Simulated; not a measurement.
**CdAg (Pm-3m): following an unstable mode**

Wanted: the energy along a soft mode of CdAg (Pm-3m) and the structure at the end.

Method: DFT PBEsol, scalar-relativistic, plane waves, PAW; PAW set soft_1.

This is a report of a sequence of runs, with most program output left out.

### Step 1. Set-up

It takes space group Pm-3m (No. 221, cubic). Conventional cell: a = 3.310 Å, b = 3.310 Å, c = 3.310 Å, α = 90.00°, β = 90.00°, γ = 90.00°. Cd has 8 Ag at 2.87 Å nearest. Nearest to Ag lie 8 Cd at 2.87 Å. Farther neighbours are not listed.

### Step 2. Phonons on a q mesh

The cell comes from relaxations at this level that are not shown. Stability and thermal properties need the whole zone. Linear response on a 4×4×4 q mesh gives force constants as far as a supercell of that size would.

File input.yaml:

```yaml
crystal:
  lattice:
    - [3.3099760441, 0.0, 0.0]
    - [0.0, 3.3099760441, 0.0]
    - [0.0, 0.0, 3.3099760441]
  atoms:
    - { symbol: Cd, position: [0.5, 0.5, 0.5] }
    - { symbol: Ag, position: [0.0, 0.0, 0.0] }
kpoints:
  mp_grid: { grid: [12, 12, 12] }
hamiltonian:
  xc: pbesol
  pseudopotentials: { kind: paw, paw: { folder: soft_1 }, xc_functional: pbe }
scf:
  occupations: { method: methfessel_paxton, width: 0.2 }
output:
  eigenvalues: true
phonons:
  method: dfpt
  qmesh: [4, 4, 4]
  temperatures: { t_max: 1000, t_step: 50 }
  qpath:
    path:
      - [[0.0, 0.0, 0.0], [0.0, 0.5, 0.0], [0.5, 0.5, 0.0], [0.0, 0.0, 0.0], [0.5, 0.5, 0.5], [0.0, 0.5, 0.0]]
      - [[0.5, 0.5, 0.5], [0.5, 0.5, 0.0]]
    npoints: 10
```

Started as:

```console
$ dft run input.yaml --threads 4 --pin off --max-ram 10240MiB --backend cpu --events-out ev --progress --plain --runs-dir out
```

Run time: 3.6 min. Hardware: 4 threads of Intel Xeon Platinum 8488C (Sapphire Rapids), shared host; peak memory 2.2 GiB.

Numbers from this step:

```yaml
volume_per_atom: 18.13 Å³
gap_on_the_k_mesh: 0 eV
sum_rule_residual_before_enforcement: 9.76e-5 eV/Å²
lowest_frequency_on_the_path: -16.99 cm⁻¹
point_group: m-3m
highest_frequency_on_the_path_or_at_a_solved_wavevector: 160.4 cm⁻¹
highest_optical_mode_at_the_zone_centre_no_lo_to_term: 135.7 cm⁻¹
lowest_optical_zone_centre_mode: 135.7 cm⁻¹
lowest_mode_on_the_q_mesh_acoustic_modes_at_gamma_apart: -16.99 cm⁻¹
```

Frequencies (cm⁻¹) solved at each irreducible wavevector; negative means imaginary. Frequencies by wavevector, by row:

```tsv
q in reciprocal lattice units	star	mode 1	mode 2	mode 3	mode 4	mode 5	mode 6
0 0 0	1	0	0	0	135.7	135.7	135.7
0 0 0.25	6	54.6	54.6	72.1	126	126	136.7
0 0 -0.5	3	94.4	94.4	96.2	96.2	106.1	123.3
0 0.25 0.25	12	-6.4	73.5	94.9	116.3	116.9	149
0 0.25 -0.5	12	49.2	52.3	98.1	98.6	143.8	148.9
0 -0.5 -0.5	3	-17	-17	100.4	104.1	160.4	160.4
0.25 0.25 0.25	8	49.2	49.2	77.9	131.6	135.6	135.6
0.25 0.25 -0.5	12	46.5	53.9	92.9	104.9	142.6	147.8
0.25 -0.5 -0.5	6	46.8	46.8	93.7	102.5	144.6	144.6
-0.5 -0.5 -0.5	1	98.6	98.6	98.6	115.8	115.8	115.8
```

Interpolated from a 4×4×4 q mesh. Phonon branches along the path, in cm⁻¹:

```tsv
point	branch 1	branch 2	branch 3	branch 4	branch 5	branch 6
Γ	0	0	0	136	136	136
halfway	55	55	72	126	126	137
X	94	94	96	96	106	123
halfway	49	52	98	99	144	149
M	-17	-17	100	104	160	160
halfway	-6	74	95	116	117	149
Γ	0	0	0	136	136	136
halfway	49	49	78	132	136	136
R	99	99	99	116	116	116
halfway	46	54	93	105	143	148
X	94	94	96	96	106	123
jump to R	99	99	99	116	116	116
halfway	47	47	94	102	145	145
M	-17	-17	100	104	160	160
```

Symmetry leaves 10 wavevectors to solve. The lowest mode among them, the acoustic zeros apart, lies at q = (0, -0.5, -0.5) and is imaginary, 17.0i cm⁻¹, so the energy falls along it.

### Step 3. The mode frozen in, largest atomic shift 0 Å

The mode followed lies at q = (0, -0.5, -0.5) with frequency 17.0i cm⁻¹ and is 2-fold degenerate, the softest among the wavevectors solved. At small amplitude the distorted cell has space group no. 10 by a symmetry search on the positions. The undistorted cell that holds it gives the zero of energy on the same k mesh.

System of this step: CdAg. It takes space group Pm-3m (No. 221, cubic). The conventional cell has a = 3.310 Å, b = 3.310 Å, c = 3.310 Å, α = 90.00°, β = 90.00°, γ = 90.00°. Nearest to Cd lie 8 Ag at 2.87 Å. Nearest to Ag lie 8 Cd at 2.87 Å. Farther neighbours are not listed.

input.yaml, the sections that differ from step 2:

```yaml
crystal:
  lattice:
    - [-3.3099760441, 0.0, 0.0]
    - [0.0, -3.3099760441, -3.3099760441]
    - [0.0, -3.3099760441, 3.3099760441]
  atoms:
    - { symbol: Cd, position: [0.5, 0.0, 0.5] }
    - { symbol: Cd, position: [0.5, 0.5, 0.0] }
    - { symbol: Ag, position: [1.0, 0.5, 0.5] }
    - { symbol: Ag, position: [1.0, 0.0, 0.0] }
kpoints:
  mp_grid: { grid: [12, 10, 10] }
output:
  forces: true
  stress: true
  eigenvalues: true
# hamiltonian, scf: as in step 2
# phonons: removed
```

Run time: 3.5 s. Hardware: 4 threads; peak memory 0.67 GiB.

Numbers from this step:

```
pressure                         : -0.1222 GPa
energy from the undistorted cell : 0 meV/atom
```

The run ends at a pressure of -0.12 GPa.

### Step 4. The mode frozen in, largest atomic shift 0.08 Å

The atoms are moved along the unstable eigenvector, the largest shift by 0.08 Å, with the cell fixed.

input.yaml, the sections that differ from step 3:

```yaml
crystal:
  lattice:
    - [-3.3099760441, 0.0, 0.0]
    - [0.0, -3.3099760441, -3.3099760441]
    - [0.0, -3.3099760441, 3.3099760441]
  atoms:
    - { symbol: Cd, position: [0.5, 0.0053329262, 0.5140253723] }
    - { symbol: Cd, position: [0.5, 0.4946670738, -0.0140253723] }
    - { symbol: Ag, position: [1.0, 0.5060740534, 0.4840254941] }
    - { symbol: Ag, position: [1.0, -0.0060740534, 0.0159745059] }
# kpoints, hamiltonian, scf, output: as in step 3
```

Wall time 8.8 s (4 threads); peak memory 1 GiB.

Numbers from this step:

```
pressure                         : -0.09875 GPa
energy from the undistorted cell : -0.254 meV/atom
```

The energy, extrapolated to zero smearing, is -0.25 meV/atom against the undistorted cell.

The run ends at a pressure of -0.10 GPa, with forces up to 0.0048 eV/Å.

### Step 5. Energy along the mode, all amplitudes (two of the runs are shown above)

An imaginary frequency means negative curvature, so the energy should fall and then rise again as anharmonic terms take over.

Numbers from this step:

```
depth at the lowest point sampled  : 0.254 meV/atom
largest atomic shift at that point : 0.08 Å
```

Table of energy from the parent by largest atomic shift:

```tsv
largest atomic shift (Å)	energy from the parent (meV/atom)
0.000	0
0.040	-0.085
0.080	-0.254
0.140	-0.045
0.220	3.96
0.320	25.3
```

Displacement at unit largest shift by atom:

```tsv
atom	x (Å)	y (Å)	z (Å)	size
Cd1	0.000	-0.801	0.360	0.878
Cd2	0.000	0.801	-0.360	0.878
Ag3	0.000	0.410	-0.912	1.000
Ag4	0.000	-0.410	0.912	1.000
```

The lowest of the steps tried is at 0.08 Å, 0.254 meV/atom below the parent; the bottom of the well need not coincide with a step.

### Step 6. Relaxation from the frozen mode

Starting from the lowest point found, all atoms and the cell are let go, so that strain and other modes of the same symmetry can join in.

Edit input.yaml of step 4 so:

```diff
@@ -21 +21,6 @@
   eigenvalues: true
+relax:
+  adjacent_minimum: "off"
+  f_tol: 0.002
+  max_steps: 120
+  cell: { stress_tol: 0.03 }
```

The job ended after 1.7 min (4 threads; peak memory 1.1 GiB; 6.5 min of CPU time).

Step by step:

```tsv
step	energy less that of the first step (eV)	largest force component (eV/Å)	pressure (GPa)	volume (Å³)
1	0.0000	0.0036	-0.10	72.53
2	-0.0006	0.0067	0.13	72.36
3	-0.0021	0.0370	1.09	71.65
4	-0.0180	0.0516	1.91	71.00
5	0.0095	0.0402	2.29	70.75
6	-0.0235	0.0667	-0.25	72.53
7	-0.0295	0.0089	0.04	72.28
8	-0.0296	0.0013	0.00	72.32
9*	-0.0296	0.0013	-0.02	72.32
10	-0.0296	0.0004	0.00	72.31
11*	-0.0296	0.0004	0.00	72.31
```

Relaxation steps marked * repeat the geometry before them on a plane-wave basis chosen anew for their cell, so energy and pressure can jump there. Relaxation step 5 was tried and not accepted.

Forces are held to the 4 operations that the run works with; a distortion that breaks them can't arise in this run.

```tsv
cell as run	before	after	change
a (Å)	3.310	3.076	-7.1 %
b (Å)	4.681	4.785	+2.2 %
c (Å)	4.681	4.913	+5.0 %
volume (Å³/atom)	18.13	18.08	-0.3 %
```

The atoms that moved most (Å, as changes of fractional coordinates times the final cell):

```tsv
atom	dx	dy	dz	length
Ag4	0.000	-0.178	0.137	0.225
Ag3	0.000	0.178	-0.137	0.225
Cd2	0.000	0.127	-0.163	0.206
Cd1	0.000	-0.127	0.163	0.206
```

The relaxed structure:

```xyz
4
Lattice="-3.0761 0.0000 0.0000 0.0000 -3.3834 -3.3831 0.0000 -3.4741 3.4739" Properties=species:S:1:pos:R:3 pbc="T T T"
Cd   -1.5380   -1.9305    1.9303
Cd   -1.5380   -1.4983   -1.8849
Ag   -3.0761   -3.2156   -0.1678
Ag   -3.0761   -0.2132    0.2131
```

Numbers from this step:

```
pressure        : -0.003156 GPa
volume per atom : 18.08 Å³
```

The distorted start has space group P2/m; the relaxation ends in Pmma.

### Step 7. The new phase in its own primitive cell

The relaxed structure is symmetrised, reduced to its primitive cell and relaxed tightly, as its phonons need.

input.yaml, the sections that differ from step 6:

```yaml
crystal:
  lattice:
    - [4.7846289307, 0.0, 0.0]
    - [0.0, 3.0760644994, 0.0]
    - [0.0, 0.0, 4.9129665646]
  atoms:
    - { symbol: Cd, position: [0.75, 0.5, 0.1943291187] }
    - { symbol: Cd, position: [0.25, 0.5, 0.8056708813] }
    - { symbol: Ag, position: [0.25, 0.0, 0.3113553068] }
    - { symbol: Ag, position: [0.75, 0.0, 0.6886446932] }
kpoints:
  mp_grid: { grid: [10, 14, 8] }
relax:
  adjacent_minimum: "off"
  f_tol: 0.001
  max_steps: 60
  cell: { stress_tol: 0.01 }
# hamiltonian, scf, output: as in step 6
```

Run time: 34 s. Hardware: 4 threads; peak memory 0.86 GiB.

Relaxation path:

```tsv
step	energy less that of the first step (eV)	largest force component (eV/Å)	pressure (GPa)	volume (Å³)
1	0.0000	0.0028	0.06	72.31
2	-0.0003	0.0056	-0.06	72.39
3	-0.0005	0.0026	0.08	72.27
4	-0.0005	0.0008	0.02	72.31
5	-0.0005	0.0005	0.00	72.32
6*	-0.0005	0.0005	0.00	72.32
```

Relaxation steps marked * repeat the geometry before them on a plane-wave basis chosen anew for their cell, so energy and pressure can jump there.

The run keeps the 8 symmetry operations that it works with, so distortions that break them were not tested.

```tsv
conventional cell, symmetrised	before	after	change
a (Å)	4.785	4.786	+0.0 %
b (Å)	3.076	3.057	-0.6 %
c (Å)	4.913	4.944	+0.6 %
volume (Å³/atom)	18.08	18.08	+0.0 %
```

The atoms that moved most (Å, as changes of fractional coordinates times the final cell):

```tsv
atom	dx	dy	dz	length
Ag3	0.000	0.000	0.014	0.014
Ag4	0.000	0.000	-0.014	0.014
Cd1	0.000	0.000	-0.013	0.013
Cd2	0.000	0.000	0.013	0.013
```

The relaxed structure:

```xyz
4
Lattice="4.7856 0.0000 0.0000 0.0000 3.0565 0.0000 0.0000 0.0000 4.9441" Properties=species:S:1:pos:R:3 pbc="T T T"
Cd    3.5892    1.5283    0.9477
Cd    1.1964    1.5283    3.9964
Ag    1.1964    0.0000    1.5536
Ag    3.5892    0.0000    3.3905
```

This step gave:

```
pressure : 0.002511 GPa
```

The largest force component left is 0.46 meV/Å and the pressure is 0.003 GPa, within the tolerances set. The cell now holds 18.08 Å³/atom.

### Step 8. Modes of the new phase, k-mesh 10×14×8

A relaxed structure may still be a saddle point, so its zone-centre modes are computed. No field response is asked, since the mesh shows no gap.

input.yaml, the sections that differ from step 7:

```yaml
crystal:
  lattice:
    - [4.7856126548, 0.0, 0.0]
    - [0.0, 3.0565031004, 0.0]
    - [0.0, 0.0, 4.9441174226]
  atoms:
    - { symbol: Cd, position: [0.75, 0.5, 0.1916768253] }
    - { symbol: Cd, position: [0.25, 0.5, 0.8083231747] }
    - { symbol: Ag, position: [0.25, 0.0, 0.3142282087] }
    - { symbol: Ag, position: [0.75, 0.0, 0.6857717913] }
output:
  eigenvalues: true
phonons:
  method: dfpt
# kpoints, hamiltonian, scf: as in step 7
# relax: removed
```

The job ended after 84 s (4 threads; peak memory 2.2 GiB; 5.2 min of CPU time).

This step gave:

- sum-rule residual before enforcement: 4.11e-5 eV/Å²
- point group: mmm
- highest optical mode at the zone centre (no LO-TO term): 161.6 cm⁻¹
- lowest optical zone-centre mode: 54.37 cm⁻¹

Patterns of degenerate modes are one choice out of their space. The modes at Γ (shares of kinetic energy by element, %):

```tsv
mode	frequency (cm⁻¹)	symmetry	Cd %	Ag %
1	0.0	acoustic	51	49
2	0.0	acoustic	51	49
3	0.0	acoustic	51	49
4	54.4	Ag	48	52
5	59.3	B2g	46	54
6	82.3	B3g	99	1
7	85.3	B3g	1	99
8	113.0	B2u	49	51
9	127.0	B3u	49	51
10	139.2	B1u	49	51
11	156.9	Ag	52	48
12	161.6	B2g	54	46
```

Displacements in mode 4 (54.4 cm⁻¹), the largest set to 1:
```
Cd1  0.00  0.00  0.93
Cd2  0.00  0.00 -0.93
Ag3  0.00  0.00 -1.00
Ag4  0.00  0.00  1.00
```

Displacements in mode 6 (82.3 cm⁻¹), the largest set to 1:
```
Cd1  0.00  1.00  0.00
Cd2  0.00 -1.00  0.00
Ag3  0.00 -0.08  0.00
Ag4  0.00  0.08  0.00
```

Before it was imposed, the acoustic sum rule was missed by 4.1e-5 eV/Å². Small misses are needed for a sound result but don't prove that mesh and cutoff are converged. The lowest optical mode is real, 54.4 cm⁻¹.

### Step 9. The phases reached

The phases reached along the modes that were followed are set side by side.

Energies are those of the first relaxation, on the mesh of the frozen mode; space group, volume and gap are those of the last relaxation. Phases, by row:

```tsv
mode frozen in	space group	energy from parent (meV/atom)	volume (Å³/atom)	gap on mesh (eV)	lowest zone-centre optical mode (cm⁻¹)	largest shift (Å)
parent	Pm-3m	0	18.13	0	–	–
q = (0, -0.5, -0.5), 17i cm⁻¹	Pmma	-7.69	18.08	0	54.4	0.302
q = (0, -0.5, -0.5), 17i cm⁻¹	Cmmm	-2.97	18.12	0	-22.7	0.184
q = (0, -0.5, -0.5), 17i cm⁻¹	Pmma	-7.69	18.08	0	54.4	0.301
```

### Step 10. Summary of results

| Quantity | Value |
| --- | --- |
| unstable mode of the parent | q = (0, -0.5, -0.5), 17i cm⁻¹ |
| depth at the lowest point sampled | 0.254 meV/atom |
| largest atomic shift at that point | 0.08 Å |
| space group reached (within 0.01 Å) | Pmma |
| energy gained over the parent (first relaxation, on the mesh of the frozen mode) | 7.69 meV/atom |
| volume per atom, phase reached | 18.1 Å³ |
| lowest optical zone-centre mode, phase reached | 54.4 cm⁻¹ |
| highest optical mode at the zone centre (no LO-TO term), phase reached | 162 cm⁻¹ |

**Reading.** Along this mode the structure falls into Pmma, 7.69 meV/atom below the parent. At the parent's cell the well is 0.254 meV/atom deep on the steps tried, with its lowest point at a shift of 0.08 Å. Relaxing atoms and cell changes the gain by +7.44 meV/atom against the lowest step (energies at zero smearing). Most of the total comes from this relaxation. The new phase has no imaginary mode at the zone centre of its cell; other wavevectors were not checked. How so shallow a well moves with the k mesh was not tested. Of the 3 patterns followed to their end from this parent, this one reaches the lowest energy. Each path keeps the symmetry of its pattern, so a lower phase may lie along a pattern not tried. With no gap, or one that is small against the smearing, the frequencies hang on the k mesh and the smearing, most of all near Kohn anomalies. The phonon runs are without spin polarisation, although the cell has an odd electron count. The PAW files were made for PBE and serve the other functionals too. A phonon run warned that its eigensolver left some bands unconverged in a pass.

[Logs are printed without paths, hosts, clocks, repeated set-up lines and the standing remarks that a program may print on its own settings, such as how far it seeks lower states.]

[Hosts, paths, dates, database ids (printed as entryN), source tags and the programs' standing remarks are cut or masked in the printed files.]
